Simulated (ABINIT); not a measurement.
# A GW run on Te (P3_121) in ABINIT, with inputs changed

Aim: change inputs of a GW run on Te (P3_121) and see what moves.

Main program and level: ABINIT 10.8.3; PBE and many-body steps on it, plane waves.

### Step 1. The starting structure

The structure is trigonal, space group P3_121 (No. 152). Conventional cell: a = 4.457 Å, b = 4.457 Å, c = 5.929 Å, α = 90.00°, β = 90.00°, γ = 120.00°. Nearest to Te lie 2 Te at 2.84 Å.

As a file:

```cif
data_structure
_symmetry_space_group_name_H-M 'P 1'
_symmetry_Int_Tables_number 1
_cell_length_a 4.4572
_cell_length_b 4.4572
_cell_length_c 5.9290
_cell_angle_alpha 90.000
_cell_angle_beta 90.000
_cell_angle_gamma 120.000
_cell_volume 102.01
loop_
_atom_site_label
_atom_site_type_symbol
_atom_site_fract_x
_atom_site_fract_y
_atom_site_fract_z
_atom_site_occupancy
Te1 Te 0.26330 0.00000 0.33333 1
Te2 Te 0.00000 0.26330 0.66667 1
Te3 Te 0.73670 0.73670 0.00000 1
```

The cell and positions come from the Crystallography Open Database and are kept as given unless a step says otherwise. Spin-orbit coupling is left out unless a step names it.

### Step 2. Screening, 3×3×2 mesh, 99 bands, screening to 108.8 eV

This step: ABINIT 10.8.3; RPA screening on PBE, plane waves, norm-conserving pseudopotentials.

The RPA dielectric matrix is built and inverted for each q.

File run.abi:

```
acell 3*1.0 Angstrom
rprim 
  4.457199999972 0.000000000006 0.000000000000
  -2.228599999992 3.860048429721 0.000000000000
  0.000000000000 0.000000000000 5.929000000000
ntypat 1
znucl 52
natom 3
typat 1 1 1
xred 
  0.263300000000 0.000000000000 0.333333333333
  0.000000000000 0.263300000000 0.666666666667
  0.736700000000 0.736700000000 -0.000000000000
pp_dirpath "pseudos"
pseudos "Te.upf"
ecut 39
ngkpt 3 3 2
nshiftk 1
shiftk 0 0 0
kptopt 1
chksymbreak 0
istwfk *1
occopt 1
irdwfk 1
optdriver 3
nband 99
ecuteps 4
inclvkb 2
awtr 1
symchi 1
indata_prefix "in"
outdata_prefix "out"
tmpdata_prefix "tmp"
```

Command:

```
OMP_NUM_THREADS=1 mpirun -n 4 abinit run.abi > log
```

What it wrote:

```text
.Version 10.8.3 of ABINIT. v10.8.2 released Aug 2026.

 Symmetries : space group P3_1 2 1 (#152); Bravais hP (primitive hexag.)
[... echo of the input left out ...]
== DATASET  1 ==================================================================
-   mpi_nproc: 4, omp_nthreads: 1 (-1 if OMP is not activated)

--- !DatasetInfo
iteration_state: {dtset: 1, }
dimensions: {natom: 3, nkpt: 6, mband: 99, nsppol: 1, nspinor: 1, nspden: 1, mpw: 8029, }
cutoff_energies: {ecut:  39.0, pawecutdg:  -1.0, }
electrons: {nelect:   7.20000000E+01, charge:   0.00000000E+00, occopt:   1.00000000E+00, tsmear:   1.00000000E-02, }

 SCREENING: Calculation of the susceptibility and dielectric matrices

 Based on a program developped by R.W. Godby, V. Olevano, G. Onida, and L. Reining.
 Incorporated in ABINIT by V. Olevano, G.-M. Rignanese, and M. Torrent.
.Using double precision arithmetic ; gwpc =  8

[... cell and pseudopotentials left out ...]
--------------------------------------------------------------------------------

 ==== K-mesh for the wavefunctions ====
 Number of points in the irreducible wedge :     6
[... list of points left out ...]
 Together with  6 symmetry operations and time-reversal symmetry
 yields    18 points in the full Brillouin Zone.

 ==== Q-mesh for the screening function ====
 Number of points in the irreducible wedge :     6
[... list of points left out ...]
 Together with  6 symmetry operations and time-reversal symmetry
 yields    18 points in the full Brillouin Zone.

 setmesh: FFT mesh size selected  =    27x   27x   45
          total number of points  =        32805

 vcoul_init : cutoff-mode = AUXILIARY_FUNCTION
 q-points for optical limit:   1
     1)      0.000010    0.000020    0.000030

- screening: taking advantage of time-reversal symmetry
- Maximum band index for partially occupied states nbvw = 36
- Remaining bands to be divided among processors   nbcw = 63
- Number of bands treated by each node ~15

 Number of electrons calculated from density =   72.0000; Expected =   72.0000
 average of density, n =  0.104592
 r_s =    1.3167
 omega_plasma =   31.1965 [eV]

 calculating chi0 at frequencies [eV] :
  1    0.000000E+00    0.000000E+00
  2    0.000000E+00    3.119646E+01

--------------------------------------------------------------------------------
  q-point number  1        q = ( 0.000000, 0.000000, 0.000000) [r.l.u.]
--------------------------------------------------------------------------------
[... chi0 elements left out ...]
 For q-point:  0.000010 0.000020 0.000030
  dielectric constant =   1.39702E+03
  dielectric constant without local fields =   1.74705E+03

  Average fulfillment of the sum rule on Im[epsilon] for q-point    1 :     40.38  [%]
[... wings left out ...]
  q-point number  2        q = ( 0.333333, 0.000000, 0.000000) [r.l.u.]
--------------------------------------------------------------------------------
[... chi0 elements left out ...]
  Average fulfillment of the sum rule on Im[epsilon] for q-point    2 :     46.56  [%]

 [... 4 further q-points ...]
```

It took 22 s on 4 MPI ranks of AMD EPYC 9R45, shared host; peak memory 1.2 GiB; 86 s of CPU time.

This step gave:

```yaml
eps_infinity_with_local_fields_on_this_mesh_along_the_program_s_q_direction: 1397
the_same_without_local_fields: 1747
plasma_frequency: 31.20 eV
plane_waves_in_the_screening_matrix: 263
```

Local fields lower ε∞ by 20 %. The value itself is an artefact of the mesh, where one narrow direct gap carries too much weight.

### Step 3. Base

The self-energy is evaluated for the states that the input lists, and the levels follow from it, in one-shot runs by the linearised quasiparticle equation.

This step: G0W0 on PBE, plane waves, norm-conserving pseudopotentials.

Edit run.abi of step 2 so:

```diff
@@ -24,8 +24,17 @@
 irdwfk 1
-optdriver 3
+optdriver 4
 nband 99
+gwcalctyp 0
+ecutsigx 39
+symsigma 1
+nkptgw 2
+kptgw 
+  0.3333333333 0.3333333333 0.5000000000
+  0.0000000000 0.0000000000 0.0000000000
+bdgw 
+  35 39
+  34 38
 ecuteps 4
-inclvkb 2
-awtr 1
-symchi 1
+irdscr 1
+ppmodel 1
 indata_prefix "in"
```

What it wrote:

```text
.Version 10.8.3 of ABINIT. v10.8.2 released Aug 2026.

 Symmetries : space group P3_1 2 1 (#152); Bravais hP (primitive hexag.)
[... echo of the input left out ...]
== DATASET  1 ==================================================================
-   mpi_nproc: 4, omp_nthreads: 1 (-1 if OMP is not activated)

--- !DatasetInfo
iteration_state: {dtset: 1, }
dimensions: {natom: 3, nkpt: 6, mband: 99, nsppol: 1, nspinor: 1, nspden: 1, mpw: 8029, }
cutoff_energies: {ecut:  39.0, pawecutdg:  -1.0, }
electrons: {nelect:   7.20000000E+01, charge:   0.00000000E+00, occopt:   1.00000000E+00, tsmear:   1.00000000E-02, }

 SIGMA: Calculation of the GW corrections

 Based on a program developped by R.W. Godby, V. Olevano, G. Onida, and L. Reining.
 Incorporated in ABINIT by V. Olevano, G.-M. Rignanese, and M. Torrent.
.Using double precision arithmetic ; gwpc =  8

[... cell and pseudopotentials left out ...]
--------------------------------------------------------------------------------

 ==== K-mesh for the wavefunctions ====
 Number of points in the irreducible wedge :     6
[... list of points left out ...]
 Together with  6 symmetry operations and time-reversal symmetry
 yields    18 points in the full Brillouin Zone.

 ==== Q-mesh for screening function ====
 Number of points in the irreducible wedge :     6
[... list of points left out ...]
 Together with  6 symmetry operations and time-reversal symmetry
 yields    18 points in the full Brillouin Zone.

 vcoul_init : cutoff-mode = AUXILIARY_FUNCTION
 q-points for optical limit:   1
     1)      0.000010    0.000020    0.000030
 setmesh: FFT mesh size selected  =    45x   45x   72
          total number of points  =       145800

 Number of electrons calculated from density =   72.0000; Expected =   72.0000
 average of density, n =  0.104592
 r_s =    1.3167
 omega_plasma =   31.1965 [eV]

 === KS Band Gaps ===
  >>>> For spin  1
   Minimum direct gap =   0.1818 [eV], located at k-point      :   0.3333  0.3333  0.5000
   Fundamental gap    =   0.1818 [eV], Top of valence bands at :   0.3333  0.3333  0.5000
                                       Bottom of conduction at :   0.3333  0.3333  0.5000
 SIGMA fundamental parameters:
 PLASMON POLE MODEL  1
 number of plane-waves for SigmaX                 8029
 number of plane-waves for SigmaC and W            263
 number of plane-waves for wavefunctions          8029
 number of bands                                    99
 number of independent spin polarizations            1
 number of spinorial components                      1
 number of k-points in IBZ                           6
 number of q-points in IBZ                           6
 number of symmetry operations                       6
 number of k-points in BZ                           18
 number of q-points in BZ                           18
 number of frequencies for dSigma/dE                 9
 frequency step for dSigma/dE [eV]                0.25
 number of omega for Sigma on real axis              0
 max omega for Sigma on real axis  [eV]           0.00
 zcut for avoiding poles [eV]                     0.10

 EPSILON^-1 parameters (SCR file):
 dimension of the eps^-1 matrix on file            263
 dimension of the eps^-1 matrix used               263
 number of plane-waves for wavefunctions          8029
 number of bands                                    99
 number of q-points in IBZ                           6
 number of frequencies                               2
 number of real frequencies                          1
 number of imag frequencies                          1

 matrix elements of self-energy operator (all in [eV])

 Perturbative Calculation

--- !SelfEnergy_ee
iteration_state: {dtset: 1, }
kpoint     : [   0.333,    0.333,    0.500, ]
spin       : 1
KS_gap     :    0.182
QP_gap     :    0.427
Delta_QP_KS:    0.245
data: !SigmaeeData |
     Band     E0 <VxcDFT>   SigX SigC(E0)      Z dSigC/dE  Sig(E)    E-E0       E
       35   6.789 -13.358 -14.464   1.417   0.792  -0.263 -13.111   0.247   7.035
       36   6.789 -13.358 -14.464   1.417   0.792  -0.263 -13.111   0.247   7.035
       37   6.970 -12.734  -9.278  -2.837   0.794  -0.260 -12.243   0.492   7.462
       38   8.255 -12.751  -9.028  -3.075   0.793  -0.262 -12.237   0.514   8.769
       39   8.255 -12.751  -9.028  -3.075   0.793  -0.262 -12.237   0.514   8.769

--- !SelfEnergy_ee
iteration_state: {dtset: 1, }
kpoint     : [   0.000,    0.000,    0.000, ]
spin       : 1
KS_gap     :    1.788
QP_gap     :    2.221
Delta_QP_KS:    0.434
data: !SigmaeeData |
     Band     E0 <VxcDFT>   SigX SigC(E0)      Z dSigC/dE  Sig(E)    E-E0       E
       34   5.149 -12.231 -14.293   2.133   0.783  -0.277 -12.175   0.056   5.206
       35   5.149 -12.231 -14.293   2.133   0.783  -0.277 -12.175   0.056   5.206
       36   6.054 -12.584 -14.420   1.965   0.786  -0.272 -12.483   0.101   6.154
       37   7.841 -13.079  -9.444  -2.958   0.789  -0.267 -12.544   0.534   8.376
       38   7.841 -13.079  -9.444  -2.958   0.789  -0.267 -12.544   0.535   8.376

== END DATASET(S) ==============================================================
================================================================================

 -outvars: echo values of variables after computation  --------
           etotal      0.0000000000E+00
            nband          99
             nkpt           6
          spgroup         152
 [... the other variables as echoed above ...]

 Calculation completed.
```

Elapsed: 6.5 s, on 4 MPI ranks; peak memory 0.99 GiB.

Numbers from this step:

```yaml
g0w0_gap_on_the_points_computed: 0.4270 eV
starting_gap_on_the_mesh: 0.1818 eV
k_of_the_valence_top: 0.3333, 0.3333, 0.5
k_of_the_conduction_bottom: 0.3333, 0.3333, 0.5
z_at_the_valence_top: 0.792
z_at_the_conduction_bottom: 0.794
least_direct_g0w0_gap_on_the_computed_points: 0.4270 eV
```

The gap on the mesh goes from 0.18 eV to 0.43 eV, a correction of +0.25 eV.

### Step 4. Exchange cutoff

Edit run.abi of step 3 so:

```diff
@@ -27,3 +27,3 @@
 gwcalctyp 0
-ecutsigx 39
+ecutsigx 5.8
 symsigma 1
```

What it wrote:

```text
.Version 10.8.3 of ABINIT. v10.8.2 released Aug 2026.

 Symmetries : space group P3_1 2 1 (#152); Bravais hP (primitive hexag.)
[... echo of the input left out ...]
== DATASET  1 ==================================================================
-   mpi_nproc: 4, omp_nthreads: 1 (-1 if OMP is not activated)

--- !DatasetInfo
iteration_state: {dtset: 1, }
dimensions: {natom: 3, nkpt: 6, mband: 99, nsppol: 1, nspinor: 1, nspden: 1, mpw: 8029, }
cutoff_energies: {ecut:  39.0, pawecutdg:  -1.0, }
electrons: {nelect:   7.20000000E+01, charge:   0.00000000E+00, occopt:   1.00000000E+00, tsmear:   1.00000000E-02, }

 SIGMA: Calculation of the GW corrections

 Based on a program developped by R.W. Godby, V. Olevano, G. Onida, and L. Reining.
 Incorporated in ABINIT by V. Olevano, G.-M. Rignanese, and M. Torrent.
.Using double precision arithmetic ; gwpc =  8

[... cell and pseudopotentials left out ...]
--------------------------------------------------------------------------------

 ==== K-mesh for the wavefunctions ====
 Number of points in the irreducible wedge :     6
[... list of points left out ...]
 Together with  6 symmetry operations and time-reversal symmetry
 yields    18 points in the full Brillouin Zone.

 ==== Q-mesh for screening function ====
 Number of points in the irreducible wedge :     6
[... list of points left out ...]
 Together with  6 symmetry operations and time-reversal symmetry
 yields    18 points in the full Brillouin Zone.

 vcoul_init : cutoff-mode = AUXILIARY_FUNCTION
 q-points for optical limit:   1
     1)      0.000010    0.000020    0.000030
 setmesh: FFT mesh size selected  =    30x   30x   45
          total number of points  =        40500

 Number of electrons calculated from density =   72.0000; Expected =   72.0000
[...]
number of omega for Sigma on real axis              0
 max omega for Sigma on real axis  [eV]           0.00
 zcut for avoiding poles [eV]                     0.10

 EPSILON^-1 parameters (SCR file):
 dimension of the eps^-1 matrix on file            263
 dimension of the eps^-1 matrix used               263
 number of plane-waves for wavefunctions          8029
 number of bands                                    99
 number of q-points in IBZ                           6
 number of frequencies                               2
 number of real frequencies                          1
 number of imag frequencies                          1

 matrix elements of self-energy operator (all in [eV])

 Perturbative Calculation

--- !SelfEnergy_ee
iteration_state: {dtset: 1, }
kpoint     : [   0.333,    0.333,    0.500, ]
spin       : 1
KS_gap     :    0.182
QP_gap     :    0.397
Delta_QP_KS:    0.215
data: !SigmaeeData |
     Band     E0 <VxcDFT>   SigX SigC(E0)      Z dSigC/dE  Sig(E)    E-E0       E
       35   6.789 -13.358 -13.309   1.417   0.792  -0.263 -12.197   1.161   7.949
       36   6.789 -13.358 -13.309   1.417   0.792  -0.263 -12.197   1.161   7.949
       37   6.970 -12.734  -8.163  -2.837   0.794  -0.260 -11.358   1.376   8.347
[...]
--- !SelfEnergy_ee
iteration_state: {dtset: 1, }
kpoint     : [   0.000,    0.000,    0.000, ]
spin       : 1
KS_gap     :    1.788
QP_gap     :    2.364
Delta_QP_KS:    0.576
data: !SigmaeeData |
     Band     E0 <VxcDFT>   SigX SigC(E0)      Z dSigC/dE  Sig(E)    E-E0       E
[...]
37   7.841 -13.079  -8.309  -2.958   0.789  -0.267 -11.648   1.431   9.272
       38   7.841 -13.079  -8.309  -2.958   0.789  -0.267 -11.648   1.431   9.272

== END DATASET(S) ==============================================================
================================================================================

 -outvars: echo values of variables after computation  --------
           etotal      0.0000000000E+00
            nband          99
             nkpt           6
          spgroup         152
 [... the other variables as echoed above ...]

 Calculation completed.
```

Run time: 5.9 s. Hardware: 4 MPI ranks; peak memory 0.98 GiB; 23 s of CPU time.

This step gave:

```
G0W0 gap on the points computed              : 0.3980 eV
starting gap on the mesh                     : 0.1818 eV
k of the valence top                         : 0.3333, 0.3333, 0.5
k of the conduction bottom                   : 0.3333, 0.3333, 0.5
Z at the valence top                         : 0.792
Z at the conduction bottom                   : 0.794
least direct G0W0 gap on the computed points : 0.3980 eV
```

### Step 5. Scissors in G

Edit run.abi of step 4 so:

```diff
@@ -27,3 +27,3 @@
 gwcalctyp 0
-ecutsigx 5.8
+ecutsigx 39
 symsigma 1
@@ -39,2 +39,3 @@
 ppmodel 1
+mbpt_sciss 0.5 eV
 indata_prefix "in"
```

What it wrote:

```text
.Version 10.8.3 of ABINIT. v10.8.2 released Aug 2026.

 Symmetries : space group P3_1 2 1 (#152); Bravais hP (primitive hexag.)
[... echo of the input left out ...]
== DATASET  1 ==================================================================
-   mpi_nproc: 4, omp_nthreads: 1 (-1 if OMP is not activated)

--- !DatasetInfo
iteration_state: {dtset: 1, }
dimensions: {natom: 3, nkpt: 6, mband: 99, nsppol: 1, nspinor: 1, nspden: 1, mpw: 8029, }
cutoff_energies: {ecut:  39.0, pawecutdg:  -1.0, }
electrons: {nelect:   7.20000000E+01, charge:   0.00000000E+00, occopt:   1.00000000E+00, tsmear:   1.00000000E-02, }

 SIGMA: Calculation of the GW corrections

 Based on a program developped by R.W. Godby, V. Olevano, G. Onida, and L. Reining.
 Incorporated in ABINIT by V. Olevano, G.-M. Rignanese, and M. Torrent.
.Using double precision arithmetic ; gwpc =  8

[... cell and pseudopotentials left out ...]
--------------------------------------------------------------------------------

 ==== K-mesh for the wavefunctions ====
 Number of points in the irreducible wedge :     6
[... list of points left out ...]
 Together with  6 symmetry operations and time-reversal symmetry
 yields    18 points in the full Brillouin Zone.

 ==== Q-mesh for screening function ====
 Number of points in the irreducible wedge :     6
[... list of points left out ...]
 Together with  6 symmetry operations and time-reversal symmetry
 yields    18 points in the full Brillouin Zone.

 vcoul_init : cutoff-mode = AUXILIARY_FUNCTION
 q-points for optical limit:   1
     1)      0.000010    0.000020    0.000030
 setmesh: FFT mesh size selected  =    45x   45x   72
          total number of points  =       145800

 Number of electrons calculated from density =   72.0000; Expected =   72.0000
[...]
max omega for Sigma on real axis  [eV]           0.00
 zcut for avoiding poles [eV]                     0.10
 scissor energy [eV]                              0.50

 EPSILON^-1 parameters (SCR file):
 dimension of the eps^-1 matrix on file            263
 dimension of the eps^-1 matrix used               263
 number of plane-waves for wavefunctions          8029
 number of bands                                    99
 number of q-points in IBZ                           6
 number of frequencies                               2
 number of real frequencies                          1
 number of imag frequencies                          1

 matrix elements of self-energy operator (all in [eV])

 Perturbative Calculation

--- !SelfEnergy_ee
iteration_state: {dtset: 1, }
kpoint     : [   0.333,    0.333,    0.500, ]
spin       : 1
KS_gap     :    0.182
QP_gap     :    0.471
Delta_QP_KS:    0.289
data: !SigmaeeData |
     Band     E0 <VxcDFT>   SigX SigC(E0)      Z dSigC/dE  Sig(E)    E-E0       E
       35   6.789 -13.358 -14.464   1.458   0.794  -0.260 -13.078   0.280   7.068
       36   6.789 -13.358 -14.464   1.458   0.794  -0.260 -13.078   0.280   7.068
       37   6.970 -12.734  -9.278  -2.870   0.795  -0.257 -12.165   0.569   7.539
[...]
--- !SelfEnergy_ee
iteration_state: {dtset: 1, }
kpoint     : [   0.000,    0.000,    0.000, ]
spin       : 1
KS_gap     :    1.788
QP_gap     :    2.274
Delta_QP_KS:    0.486
data: !SigmaeeData |
     Band     E0 <VxcDFT>   SigX SigC(E0)      Z dSigC/dE  Sig(E)    E-E0       E
[...]
37   7.841 -13.079  -9.444  -2.990   0.791  -0.264 -12.464   0.614   8.456
       38   7.841 -13.079  -9.444  -2.990   0.791  -0.264 -12.464   0.615   8.456

== END DATASET(S) ==============================================================
================================================================================

 -outvars: echo values of variables after computation  --------
           etotal      0.0000000000E+00
            nband          99
             nkpt           6
          spgroup         152
 [... the other variables as echoed above ...]

 Calculation completed.
```

It took 6.5 s on 4 MPI ranks; peak memory 0.99 GiB.

This step gave:

```yaml
g0w0_gap_on_the_points_computed: 0.4710 eV
starting_gap_on_the_mesh: 0.1818 eV
k_of_the_valence_top: 0.3333, 0.3333, 0.5
k_of_the_conduction_bottom: 0.3333, 0.3333, 0.5
z_at_the_valence_top: 0.794
z_at_the_conduction_bottom: 0.795
least_direct_g0w0_gap_on_the_computed_points: 0.4710 eV
```

[end of part 1 of 2]

[Paths, hosts, dates, memory and timing lines, banners, echoed tables and standing remarks are left out of the program output.]

[Logs are printed without paths, hosts, clocks, repeated set-up lines and the standing remarks that a program may print on its own settings, such as how far it seeks lower states.]

[Runs of the session that timed out or met a known fault of the program may be left out.]

[Hosts, paths, dates, database ids (printed as entryN), source tags and the programs' standing remarks are cut or masked in the printed files.]

[G0W0 gaps are taken among the corrected bands and points alone; a level outside them can change the order at an edge.]

[Where the unnamed code stands beside ABINIT at settings called matched, ABINIT's density can come from a denser mesh and the files from another edition; pairs whose starting gaps differed by over 0.03 eV were left out, so agreement reads better than it is.]
